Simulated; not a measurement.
# V_B-O_P (0) in a 64-atom cell of BP (F-43m)

Aim: the structure, spin and electronic states of V_B-O_P in BP (F-43m) with charge 0. The model is a cell of 64 host atoms with 1 site emptied and 1 O put on a site of the host.

Method: plane-wave PAW DFT, r2SCAN; relaxation and single points of a defect supercell.

### 1. Set-up

The cell holds 63 atoms: 31 B, 31 P and 1 O. Its edges and angles: a = 9.073 Å, b = 9.073 Å, c = 9.073 Å, α = 90.0°, β = 90.0°, γ = 90.0°. It derives from BP (space group F-43m). Nearest the centre at fractional (0.438, 0.438, 0.438): O8 at 0.98 Å, B12 at 2.47 Å, P31 at 2.47 Å, B34 at 2.47 Å, P53 at 2.47 Å, P46 at 2.47 Å, B19 at 2.47 Å, P21 at 3.35 Å.

Coordinates:

```xyz
63
Lattice="9.0731 0.0000 0.0000 0.0000 0.0000 -9.0731 0.0000 9.0731 0.0000" Properties=species:S:1:pos:R:3 pbc="T T T"
B     0.0000    0.0000    0.0000
B     0.0000    2.2683   -2.2683
B     2.2683    2.2683    0.0000
B     2.2683    0.0000   -2.2683
P     1.1341    3.4024   -1.1341
P     1.1341    1.1341   -3.4024
P     3.4024    1.1341   -1.1341
O     3.4024    3.4024   -3.4024
B     0.0000    4.5365    0.0000
B     0.0000    6.8048   -2.2683
B     2.2683    6.8048    0.0000
B     2.2683    4.5365   -2.2683
P     1.1341    7.9389   -1.1341
P     1.1341    5.6707   -3.4024
P     3.4024    5.6707   -1.1341
P     3.4024    7.9389   -3.4024
B     0.0000    0.0000   -4.5365
B     0.0000    2.2683   -6.8048
B     2.2683    2.2683   -4.5365
B     2.2683    0.0000   -6.8048
P     1.1341    3.4024   -5.6707
P     1.1341    1.1341   -7.9389
P     3.4024    1.1341   -5.6707
P     3.4024    3.4024   -7.9389
B     0.0000    4.5365   -4.5365
B     0.0000    6.8048   -6.8048
B     2.2683    6.8048   -4.5365
B     2.2683    4.5365   -6.8048
P     1.1341    7.9389   -5.6707
P     1.1341    5.6707   -7.9389
P     3.4024    5.6707   -5.6707
P     3.4024    7.9389   -7.9389
B     4.5365    0.0000    0.0000
B     4.5365    2.2683   -2.2683
B     6.8048    2.2683    0.0000
B     6.8048    0.0000   -2.2683
P     5.6707    3.4024   -1.1341
P     5.6707    1.1341   -3.4024
P     7.9389    1.1341   -1.1341
P     7.9389    3.4024   -3.4024
B     4.5365    4.5365    0.0000
B     4.5365    6.8048   -2.2683
B     6.8048    6.8048    0.0000
B     6.8048    4.5365   -2.2683
P     5.6707    7.9389   -1.1341
P     5.6707    5.6707   -3.4024
P     7.9389    5.6707   -1.1341
P     7.9389    7.9389   -3.4024
B     4.5365    0.0000   -4.5365
B     4.5365    2.2683   -6.8048
B     6.8048    2.2683   -4.5365
B     6.8048    0.0000   -6.8048
P     5.6707    3.4024   -5.6707
P     5.6707    1.1341   -7.9389
P     7.9389    1.1341   -5.6707
P     7.9389    3.4024   -7.9389
B     4.5365    6.8048   -6.8048
B     6.8048    6.8048   -4.5365
B     6.8048    4.5365   -6.8048
P     5.6707    7.9389   -5.6707
P     5.6707    5.6707   -7.9389
P     7.9389    5.6707   -5.6707
P     7.9389    7.9389   -7.9389
```

The host's dielectric constants go in as inputs: 9.31 for the electrons alone, 9.42 with the ions, computed on the host (DFPT, PBEsol, on the r2SCAN cell), and a cell off the functional's own equilibrium shifts the ionic part.

The cell's shortest repeat is 9.1 Å.

Spin is on, and the cell's moment is fixed at 2 μB.

### 2. Relaxation, r2SCAN

Each atom starts 0.05 Å or so off its site in a random direction: a symmetric start keeps its symmetry, and would miss off-centre moves and Jahn–Teller distortions. Forces are taken at the zone centre alone. The moment is locked at 2 μB to get this spin state; other moments, where tried, are runs of their own.

Input file q0_M2.relax_smeared/input.yaml:

```yaml
crystal:
  lattice:
    - [4.53654177, 0.0, 0.0]
    - [0.0, 0.0, -4.53654177]
    - [0.0, 4.53654177, 0.0]
  atoms:
    - { symbol: B, position: [0.0, 0.0, 0.0] }
    - { symbol: B, position: [0.0, 0.5, 0.5] }
    - { symbol: B, position: [0.5, 0.0, 0.5] }
    - { symbol: B, position: [0.5, 0.5, 0.0] }
    - { symbol: P, position: [0.25, 0.25, 0.75] }
    - { symbol: P, position: [0.25, 0.75, 0.25] }
    - { symbol: P, position: [0.75, 0.25, 0.25] }
    - { symbol: P, position: [0.75, 0.75, 0.75] }
  supercell: [2, 2, 2]
  defects: [{ vacancy: 56 }, { substitution: { at: 7, symbol: O } }]
basis:
  ecutwfc: 500
  xc_grid: 2
hamiltonian:
  xc: r2scan
kpoints:
  mp_grid: { grid: [1, 1, 1] }
magnetization:
  spin_polarized: true
  initial_magnetization: 2
  spin_locking: { lock_magnetization: hard }
scf:
  occupations: { method: fermi_dirac, width: 0.01 }
  max_iter: 60
output:
  forces: true
  charged_corrections:
    epsilon: 9.31
    static_epsilon: 9.42
    defect_position: [0.4375, 0.4375, 0.4375]
relax:
  f_tol: 0.01
  max_steps: 80
  random_displacement: { amplitude: 0.05, seed: 1671 }
checkpoint:
  write: "../q0_M2.relax_smeared.run"
  compress: false
  write_wavefunctions: true
  write_every: 100000
```

Started as:

```
> dft run input.yaml --threads 4 --pin off --max-ram 9420MiB --backend cpu --events-out ev --progress --plain --runs-dir out
```

Numbers of over 12 decimals in the logs are rounded to 6 here.

What it wrote:

```text
[... repeated set-up lines and file paths are left out, and long positions are rounded to six places ...]
Warning: This run holds its total moment fixed (magnetization.spin_locking.lock_magnetization: hard) and mixes its density by anderson or broyden (scf.mixing.algorithm, typed or taken by auto). [...]
Engine: dft, aarch64-unknown-linux-gnu
Pseudopotentials: kind: paw
Pseudopotential: B, paw, valence charge 3, recommended cutoff 500 eV (meta_gga), B.paw
Pseudopotential: P, paw, valence charge 5, recommended cutoff 500 eV (meta_gga), P.paw
Pseudopotential: O, paw, valence charge 6, recommended cutoff 500 eV (meta_gga), O.paw
Functional definition: r2SCAN
  parameter k0 = 0.174
  parameter k1 = 0.065
  parameter a1 = 4.9479
  exchange = r2scan_x(k0 = k0, k1 = k1, a1 = a1)
  correlation = r2scan_c
Crystal: 63 atoms, lattice volume = 746.904 Å³
Basis set: ecut = 500 eV, 18949 PW (Γ), exchange–correlation on 144×144×144 points (8 copies of the dense FFT grid, shifted against one another)
Bands: 191, of which v1, the nominal top of the filled ones, is band 127 counted from 1 (126 counted from 0)
Symmetry: 1 space group operations
k-points: 1
Non-local potential: B, projectors of the file, l = 0: 2, l = 1: 2, l = 2: 1
Non-local potential: P, projectors of the file, l = 0: 2, l = 1: 2, l = 2: 2
Non-local potential: O, projectors of the file, l = 0: 2, l = 1: 2, l = 2: 1
PAW form: soft (Blöchl's): semilocal exchange-correlation on the pseudo side does not see the compensation charge
PAW frozen core: B, regenerated for the run's functional (the file was generated under x = pbe(κ = 0.804, μ = 0.219515), c = pbe(β = 0.066725))
PAW frozen core: P, regenerated for the run's functional (the file was generated under x = pbe(κ = 0.804, μ = 0.219515), c = pbe(β = 0.066725))
PAW frozen core: O, regenerated for the run's functional (the file was generated under x = pbe(κ = 0.804, μ = 0.219515), c = pbe(β = 0.066725))
PAW one-centre angular grid: B, 302 points (default); XC on 160 Gauss nodes
PAW one-centre angular grid: P, 302 points (default); XC on 160 Gauss nodes
PAW one-centre angular grid: O, 302 points (default); XC on 160 Gauss nodes
Initial density: superposition of atomic densities (chi_scale 0.1, normalization cell, long waves kept (reshape's long-wave potential 0.65 eV rms))
Starting moments: Σ|m| = 2 μB on 63 of 63 sites
Initial wavefunctions: pseudopotential atomic-orbital guess
Functional: x = r2scan, c = r2scan; τ floored in thin density (d = 2e-4 eV/Å³)
SCF iter   1: F=—  HF=-28994.173079 eV  |F-HF|=—  |Δ(HF+E_count)|=         —  Δρ=5.80e-2 (↑5.62e-2 ↓5.80e-2)  dr2=1.60e2  dr2_τ=2.27e0  dr2_m=4.88e-2  M=2.000 μB ∫|m|=2.002 μB  β_m=1.20  ethr=3.10e-3  ⟨swp⟩=8.0  Hψ=1950  notcnv=0  defer=48
preconditioner: auto → Resta (q_TF=auto, 2.279 Å⁻¹)  ε∞=4.5  [insulator: Δε(μ)=0.034 eV  Ē_g=11.503 eV  σ=0.010 eV  W_gap=0.69  n_scr=146 (ndim 8)  ℏωp=21.7 eV  f_vac=0.000  D(μ)=28.57/eV (n_scr^D=250)  ε∞_Penn≈4.5]
spin=Collinear: Resta preconditioning applied to the charge; magnetization (m = ρ↑ − ρ↓) channel mixes plain (no charge-response kernel on spin).
SCF iter   2: F=—  HF=-28978.133509 eV  |F-HF|=—  |Δ(HF+E_count)|=    1.60e1  Δρ=3.44e-2 (↑3.37e-2 ↓3.44e-2)  dr2=3.31e1  dr2_τ=8.30e-1  dr2_m=9.22e-2  M=2.000 μB ∫|m|=2.155 μB  β_m=1.20  ethr=3.10e-3  ⟨swp⟩=4.0  Hψ=1002  notcnv=0  defer=107  κ⁻¹=1.0e0(r=1)
SCF iter   3: F=—  HF=-28974.610257 eV  |F-HF|=—  |Δ(HF+E_count)|=    3.52e0  Δρ=2.25e-2 (↑2.25e-2 ↓2.24e-2)  dr2=1.46e1  dr2_τ=5.02e-2  dr2_m=3.75e-3  M=2.000 μB ∫|m|=2.243 μB  β_m=1.20  ethr=3.10e-3  ⟨swp⟩=2.5  Hψ=708  notcnv=0  defer=115  κ⁻¹=3.9e-2(r=2)
SCF iter   4: F=—  HF=-28972.824472 eV  |F-HF|=—  |Δ(HF+E_count)|=    1.79e0  Δρ=9.36e-3 (↑9.20e-3 ↓9.36e-3)  dr2=2.42e0  dr2_τ=1.53e-2  dr2_m=6.26e-3  M=2.000 μB ∫|m|=2.418 μB  β_m=1.20  ethr=3.10e-3  ⟨swp⟩=2.0  Hψ=534  notcnv=0  defer=115  κ⁻¹=5.5e-3(r=3)
SCF iter   5: F=—  HF=-28972.722209 eV  |F-HF|=—  |Δ(HF+E_count)|=   1.02e-1  Δρ=4.27e-3 (↑4.13e-3 ↓4.27e-3)  dr2=5.75e-1  dr2_τ=1.57e-3  dr2_m=1.05e-3  M=2.000 μB ∫|m|=2.341 μB  β_m=1.20  ethr=9.53e-4  ⟨swp⟩=3.0  Hψ=458  notcnv=0  defer=118  κ⁻¹=1.6e-3(r=4)
SCF iter   6: F=—  HF=-28972.714230 eV  |F-HF|=—  |Δ(HF+E_count)|=   7.98e-3  Δρ=1.85e-3 (↑1.77e-3 ↓1.85e-3)  dr2=9.78e-2  dr2_τ=8.66e-4  dr2_m=8.66e-4  M=2.000 μB ∫|m|=2.273 μB  β_m=1.20  ethr=2.26e-4  ⟨swp⟩=2.5  Hψ=564  notcnv=0  defer=118  κ⁻¹=2.5e-4(r=5)
SCF iter   7: F=—  HF=-28972.716570 eV  |F-HF|=—  |Δ(HF+E_count)|=   2.34e-3  Δρ=6.65e-4 (↑6.63e-4 ↓6.65e-4)  dr2=9.71e-3  dr2_τ=2.05e-4  dr2_m=8.82e-5  M=2.000 μB ∫|m|=2.293 μB  β_m=1.20  ethr=3.85e-5  ⟨swp⟩=3.0  Hψ=538  notcnv=0  defer=118  κ⁻¹=2.1e-5(r=6)
SCF iter   8: F=—  HF=-28972.718622 eV  |F-HF|=—  |Δ(HF+E_count)|=   2.05e-3  Δρ=4.30e-4 (↑4.28e-4 ↓4.30e-4)  dr2=2.95e-3  dr2_τ=7.83e-5  dr2_m=1.41e-5  M=2.000 μB ∫|m|=2.297 μB  β_m=1.20  ethr=3.82e-6  ⟨swp⟩=2.5  Hψ=426  notcnv=0  defer=118  κ⁻¹=1.2e-5(r=7)
SCF iter   9: F=—  HF=-28972.720064 eV  |F-HF|=—  |Δ(HF+E_count)|=   1.44e-3  Δρ=1.58e-4 (↑1.57e-4 ↓1.58e-4)  dr2=3.95e-4  dr2_τ=7.63e-6  dr2_m=9.38e-6  M=2.000 μB ∫|m|=2.297 μB  β_m=1.20  ethr=1.16e-6  ⟨swp⟩=2.5  Hψ=528  notcnv=0  defer=118  κ⁻¹=9.1e-7(r=8)
SCF iter  10: F=—  HF=-28972.720766 eV  |F-HF|=—  |Δ(HF+E_count)|=   7.02e-4  Δρ=6.98e-5 (↑6.98e-5 ↓6.83e-5)  dr2=9.40e-5  dr2_τ=1.13e-6  dr2_m=7.33e-7  M=2.000 μB ∫|m|=2.294 μB  β_m=1.20  ethr=1.56e-7  ⟨swp⟩=2.0  Hψ=594  notcnv=0  defer=118  κ⁻¹=3.1e-6(r=8)
SCF iter  11: F=—  HF=-28972.720806 eV  |F-HF|=—  |Δ(HF+E_count)|=   3.99e-5  Δρ=1.91e-5 (↑1.91e-5 ↓1.86e-5)  dr2=6.58e-6  dr2_τ=1.29e-7  dr2_m=2.28e-7  M=2.000 μB ∫|m|=2.294 μB  β_m=1.20  ethr=3.70e-8  ⟨swp⟩=2.5  Hψ=567  notcnv=0  defer=118  κ⁻¹=8.3e-7(r=8)
SCF iter  12: F=—  HF=-28972.720808 eV  |F-HF|=—  |Δ(HF+E_count)|=   1.58e-6  Δρ=8.78e-6 (↑8.78e-6 ↓8.38e-6)  dr2=1.43e-6  dr2_τ=5.65e-8  dr2_m=1.73e-8  M=2.000 μB ∫|m|=2.294 μB  β_m=1.20  ethr=9.84e-10  ⟨swp⟩=4.5  Hψ=1038  notcnv=0  κ⁻¹=7.7e-7(r=8)
SCF iter  13: F=-28972.720807 eV  HF=-28972.720807 eV  |F-HF|=1.52e-7  |Δ(HF+E_count)|=   4.66e-7  Δρ=4.99e-6 (↑4.99e-6 ↓4.96e-6)  dr2=4.79e-7  dr2_τ=2.03e-8  dr2_m=5.80e-9  M=2.000 μB ∫|m|=2.294 μB  ethr=5.63e-10  ⟨swp⟩=3.5  Hψ=899  notcnv=0
SCF 1 converged in 13 iterations: F = -28972.720807 eV  dr2 = 4.79e-7
  greatest PAW one-centre occupation: 0.870 electrons in one spin orbital (limit 2), on the O atom at site 7 (counted from 0), in its partial waves of l = 0
[...]
relax step   4: F+E_penalty+E_count = -28975.68363723 eV  Δ(F+E_penalty+E_count) = -2.175e-2 eV  max|allowed force component| = 2.900e-1 eV/Å  Δτ_max = 0.0543 Å  (7 SCF iters, dr2 threshold 1.11e-5 eV, accepted)
relax step   5: F+E_penalty+E_count = -28975.69924193 eV  Δ(F+E_penalty+E_count) = -1.560e-2 eV  max|allowed force component| = 2.979e-2 eV/Å  Δτ_max = 0.0581 Å  (6 SCF iters, dr2 threshold 6.44e-6 eV, accepted)
SCF iter   1: F=—  HF=-28975.699097 eV  |F-HF|=—  |Δ(HF+E_count)|=         —  Δρ=1.37e-4 (↑1.35e-4 ↓1.37e-4)  dr2=3.01e-4  dr2_τ=2.00e-4  dr2_m=3.76e-6  M=2.000 μB ∫|m|=2.276 μB  β_m=1.20  ethr=2.37e-6  ⟨swp⟩=5.0  Hψ=906  notcnv=0  defer=113
SCF iter   2: F=—  HF=-28975.699297 eV  |F-HF|=—  |Δ(HF+E_count)|=   2.00e-4  Δρ=9.26e-5 (↑9.26e-5 ↓9.26e-5)  dr2=1.30e-4  dr2_τ=9.36e-7  dr2_m=1.57e-7  M=2.000 μB ∫|m|=2.276 μB  β_m=1.20  ethr=1.18e-7  ⟨swp⟩=2.5  Hψ=699  notcnv=0  defer=113  κ⁻¹=1.0e0(r=1)
SCF iter   3: F=—  HF=-28975.699299 eV  |F-HF|=—  |Δ(HF+E_count)|=   2.60e-6  Δρ=4.85e-5 (↑4.83e-5 ↓4.85e-5)  dr2=3.29e-5  dr2_τ=2.90e-7  dr2_m=2.17e-8  M=2.000 μB ∫|m|=2.276 μB  β_m=1.20  ethr=5.13e-8  ⟨swp⟩=2.0  Hψ=523  notcnv=0  defer=113  κ⁻¹=1.2e-1(r=2)
SCF iter   4: F=—  HF=-28975.699831 eV  |F-HF|=—  |Δ(HF+E_count)|=   5.32e-4  Δρ=1.41e-5 (↑1.39e-5 ↓1.41e-5)  dr2=3.83e-6  dr2_τ=2.33e-8  dr2_m=2.13e-8  M=2.000 μB ∫|m|=2.276 μB  β_m=1.20  ethr=1.29e-8  ⟨swp⟩=2.0  Hψ=523  notcnv=0  defer=113  κ⁻¹=4.2e-3(r=3)
SCF iter   5: F=—  HF=-28975.699832 eV  |F-HF|=—  |Δ(HF+E_count)|=   8.27e-7  Δρ=4.85e-6 (↑4.85e-6 ↓4.66e-6)  dr2=4.61e-7  dr2_τ=4.34e-9  dr2_m=7.67e-9  M=2.000 μB ∫|m|=2.276 μB  β_m=1.20  ethr=1.51e-9  ⟨swp⟩=2.0  Hψ=523  notcnv=0  defer=113  κ⁻¹=7.8e-4(r=4)
SCF iter   6: F=—  HF=-28975.699832 eV  |F-HF|=—  |Δ(HF+E_count)|=   1.07e-7  Δρ=2.35e-6 (↑2.33e-6 ↓2.35e-6)  dr2=9.74e-8  dr2_τ=1.50e-9  dr2_m=1.82e-9  M=2.000 μB ∫|m|=2.276 μB  β_m=1.20  ethr=3.94e-11  ⟨swp⟩=5.0  Hψ=993  notcnv=0  κ⁻¹=3.3e-4(r=5)
SCF iter   7: F=-28975.699832 eV  HF=-28975.699832 eV  |F-HF|=8.82e-9  |Δ(HF+E_count)|=   3.09e-8  Δρ=1.15e-6 (↑1.15e-6 ↓1.15e-6)  dr2=2.70e-8  dr2_τ=2.84e-10  dr2_m=1.18e-10  M=2.000 μB ∫|m|=2.276 μB  ethr=3.84e-11  ⟨swp⟩=4.5  Hψ=945  notcnv=0
SCF 6 converged in 7 iterations: F = -28975.699832 eV  dr2 = 2.70e-8
relax step   6: F+E_penalty+E_count = -28975.69983199 eV  Δ(F+E_penalty+E_count) = -5.901e-4 eV  max|allowed force component| = 5.534e-3 eV/Å  Δτ_max = 0.0041 Å  (7 SCF iters, accepted)
NSCF: frozen V_eff on 1 k-points
the band table was solved once a step of the walk had ended and its energy, with any forces and stress, was formed, with the checks that follow a solve (2085 applications of the Hamiltonian). They found nothing against the state; [...]
iter 1 solved again at ethr=1.07e-11 eV; its pass at ethr=3.10e-3 eV (dr2=2.71e-8 eV) is discarded
SCF iter   1: F=—  HF=-28975.699832 eV  |F-HF|=—  |Δ(HF+E_count)|=         —  Δρ=1.15e-6 (↑1.15e-6 ↓1.15e-6)  dr2=2.71e-8  dr2_τ=2.84e-10  dr2_m=1.18e-10  M=2.000 μB ∫|m|=2.276 μB  β_m=1.20  ethr=1.07e-11  ⟨swp⟩=1.0  Hψ=1062  notcnv=0
SCF iter   2: F=-28975.699832 eV  HF=-28975.699832 eV  |F-HF|=6.78e-9  |Δ(HF+E_count)|=   5.77e-9  Δρ=8.48e-7 (↑8.41e-7 ↓8.48e-7)  dr2=1.45e-8  dr2_τ=1.28e-10  dr2_m=9.51e-12  M=2.000 μB ∫|m|=2.276 μB  ethr=1.07e-11  ⟨swp⟩=3.0  Hψ=652  notcnv=0
SCF 7 converged in 2 iterations: F = -28975.699832 eV  dr2 = 1.45e-8
NSCF: frozen V_eff on 1 k-points
the band table was solved once a step of the walk had ended and its energy, with any forces and stress, was formed, with the checks that follow a solve (1420 applications of the Hamiltonian). They found nothing against the state; [...]
SCF converged after 2 iterations
Stability not checked: this state was not tested for a lower state beside it, because the mixer in use, unlike msr1, does not test its closes by its own steps (another_mixer; see scf.mixing.algorithm and scf.lower_state_search)
Magnetization: 2.0000 μB (128.0000 up, 126.0000 down)
Absolute magnetization: 2.2834 μB (∫|ρ↑−ρ↓|, with the PAW one-centre terms)
Spin contamination: 0.0138 ħ² per cell (⟨S²⟩ above its minimum at these occupations)
Per-site moments (μB) at R_I (Å): [(0.00473565, 0.806349), (0.0034693, 0.804477), (0.00346725, 0.804508), [... 60 left out ...]
Free energy (F): -28975.699832 eV
Harris-Foulkes:  -28975.699832 eV  (|F-HF|=6.78e-9)
Internal energy: -28975.699832 eV  (E = F + TS)
E sigma→0 (E₀):  -28975.699832 eV
Fermi energy:    9.692038 (↑ 9.888479, ↓ 9.516259) eV
--- Per-component energies (eV) ---
  E_band       = 529.657007
  E_kinetic    = 3942.462397
  E_local      = -2678.175143  (includes V_loc(G=0)·N_el)
  E_nonlocal   = 1412.708419
  E_hartree    = 753.592505
  E_xc         = -2890.978096
  E_vxc        = -3448.508510  (∫ρ·V_xc dr)
  E_paw        = -20490.248829  (= ΣΔE_a)
  E_vpaw       = -365.540330  (= ΣTr[D̂ρ^β])
  E_aug_tail   = 0.000994  (compensation charges beyond the density's cutoff)
  E_vtau       = 159.524006  (kinetic-family band-sum trace: ∫τ·v_τ [+ j·A + Jᵃ·Aᵃ] dr)
  E_ewald      = -9021.642326
  E_core_change = -3.419752  (= ΣΔE_core)
  E_smearing   = -0.000000  (= −TS)
  E_closure    = -0.000000  (closes the sum)
  Σ components = -28975.699832   (vs F -28975.699832, Δ=0.00e0)
--- Forces (eV/Å), atoms counted from 1 ---
  atom   1  B      0.00086556    -0.00071973    -0.00015908
  atom   2  B      0.00091918     0.00146085    -0.00138452
  [... 5 atoms left out ...]
  atom   8  O     -0.00173014    -0.00253421     0.00092213
  [... 3 atoms left out ...]
  atom  12  B     -0.00258732    -0.00208074    -0.00340720
  [... 6 atoms left out ...]
  atom  19  B      0.00041264     0.00305103    -0.00067586
  [... 1 atom left out ...]
  atom  21  P     -0.00090758     0.00042245    -0.00199437
  [... 5 atoms left out ...]
  atom  27  B     -0.00226280     0.00006128     0.00248244
  atom  28  B     -0.00288823    -0.00315287     0.00013027
  [... 2 atoms left out ...]
  atom  31  P      0.00471846     0.00065903    -0.00021877
  [... 2 atoms left out ...]
  atom  34  B     -0.00065877    -0.00211341     0.00178804
  [... 11 atoms left out ...]
  atom  46  P      0.00295416     0.00184776     0.00092133
  [... 6 atoms left out ...]
  atom  53  P      0.00271930    -0.00127817    -0.00212379
  [... 10 atoms left out ...]
  max |Σ_I F_I| component: 4.40e-4 eV/Å
--- Band table (eV) ---
  k-point 0 ↑: bands = ["-13.1896", "-7.1722", "-5.7473", "-5.7470", [... 183 left out ...] "15.8121", "15.8181", "15.9351", "15.9352"]
  k-point 0 ↓: bands = ["-13.1664", "-7.1407", "-5.7226", "-5.7223", [... 183 left out ...] "15.8410", "15.8592", "16.0074", "16.0274"]
--- Relaxed structure (6 steps of the walk, 6 accepted, 0 SCFs on fresh bases) ---
  F+E_penalty+E_count = -28975.69983199 eV   max|allowed force component| = 5.534e-3 eV/Å
  atoms:
    - { symbol: B, position: [-7.950946831601699e-5, -7.054930714848738e-5, -0.000550] }
    - { symbol: B, position: [-0.002244, 0.248874, 0.248387] }
    [... 5 atoms left out ...]
    - { symbol: O, position: [0.348643, 0.348624, 0.348154] }
    [... 3 atoms left out ...]
    - { symbol: B, position: [0.258964, 0.258920, 0.477525] }
    [... 6 atoms left out ...]
    - { symbol: B, position: [0.258935, 0.477987, 0.258426] }
    [... 1 atom left out ...]
    - { symbol: P, position: [0.131090, 0.618165, 0.377261] }
    [... 5 atoms left out ...]
    - { symbol: B, position: [0.252144, 0.500757, 0.748344] }
    - { symbol: B, position: [0.252149, 0.748828, 0.500261] }
    [... 2 atoms left out ...]
    - { symbol: P, position: [0.375029, 0.630532, 0.630043] }
    [... 2 atoms left out ...]
    - { symbol: B, position: [0.477987, 0.258975, 0.258490] }
    [... 11 atoms left out ...]
    - { symbol: P, position: [0.630473, 0.375090, 0.629990] }
    [... 6 atoms left out ...]
    - { symbol: P, position: [0.630480, 0.630473, 0.374609] }
    [... 10 atoms left out ...]
```

It took 1.8 min on 4 threads of Arm Neoverse V1, shared host; peak memory 1.6 GiB.

The steps of the relaxation:

```csv
step,energy less that of the first step (eV),largest force component (eV/Å)
1,0.0000,1.8083
2,-1.9333,1.3772
3,-2.9411,0.3811
4,-2.9628,0.2900
5,-2.9784,0.0298
6,-2.9790,0.0055
```

The atoms that moved most (Å, from the sites as typed, ahead of the random displacement, the mean shift of all atoms taken out):

```csv
atom,dx,dy,dz,length
O8,-0.240,-0.240,0.240,0.416
B34,-0.201,0.081,-0.081,0.231
B19,0.080,0.080,0.201,0.230
B12,0.081,-0.200,-0.080,0.230
P38,-0.063,0.054,-0.024,0.087
P14,0.055,-0.063,-0.024,0.087
P37,-0.063,0.024,-0.054,0.087
P21,0.054,0.024,0.063,0.087
```

The largest force component ends at 0.0055 eV/Å, within the tolerance of 0.01 eV/Å. The energy fell by 2.98 eV, counted from the randomly displaced start.

The atoms nearest to the centre after the run:

```csv
atom,distance (Å)
O8,1.399
B12,2.320
B34,2.323
B19,2.324
P46,2.537
P31,2.538
P53,2.541
P14,3.270
P15,3.270
P37,3.273
P21,3.273
P38,3.276
P23,3.276
```

(Part 1 of 3 ends here.)

[Logs are printed without paths, hosts, clocks, repeated set-up lines and the standing remarks that a program may print on its own settings, such as how far it seeks lower states.]

[Hosts, paths, dates, database ids (printed as entryN), source tags and the programs' standing remarks are cut or masked in the printed files.]

[A defect's name tells the site on which it was built; relaxed atoms can leave that site.]

[For some hosts the program warned that the k-mesh of the response run may be too coarse for force constants and the static dielectric constant; such warnings are not shown here.]
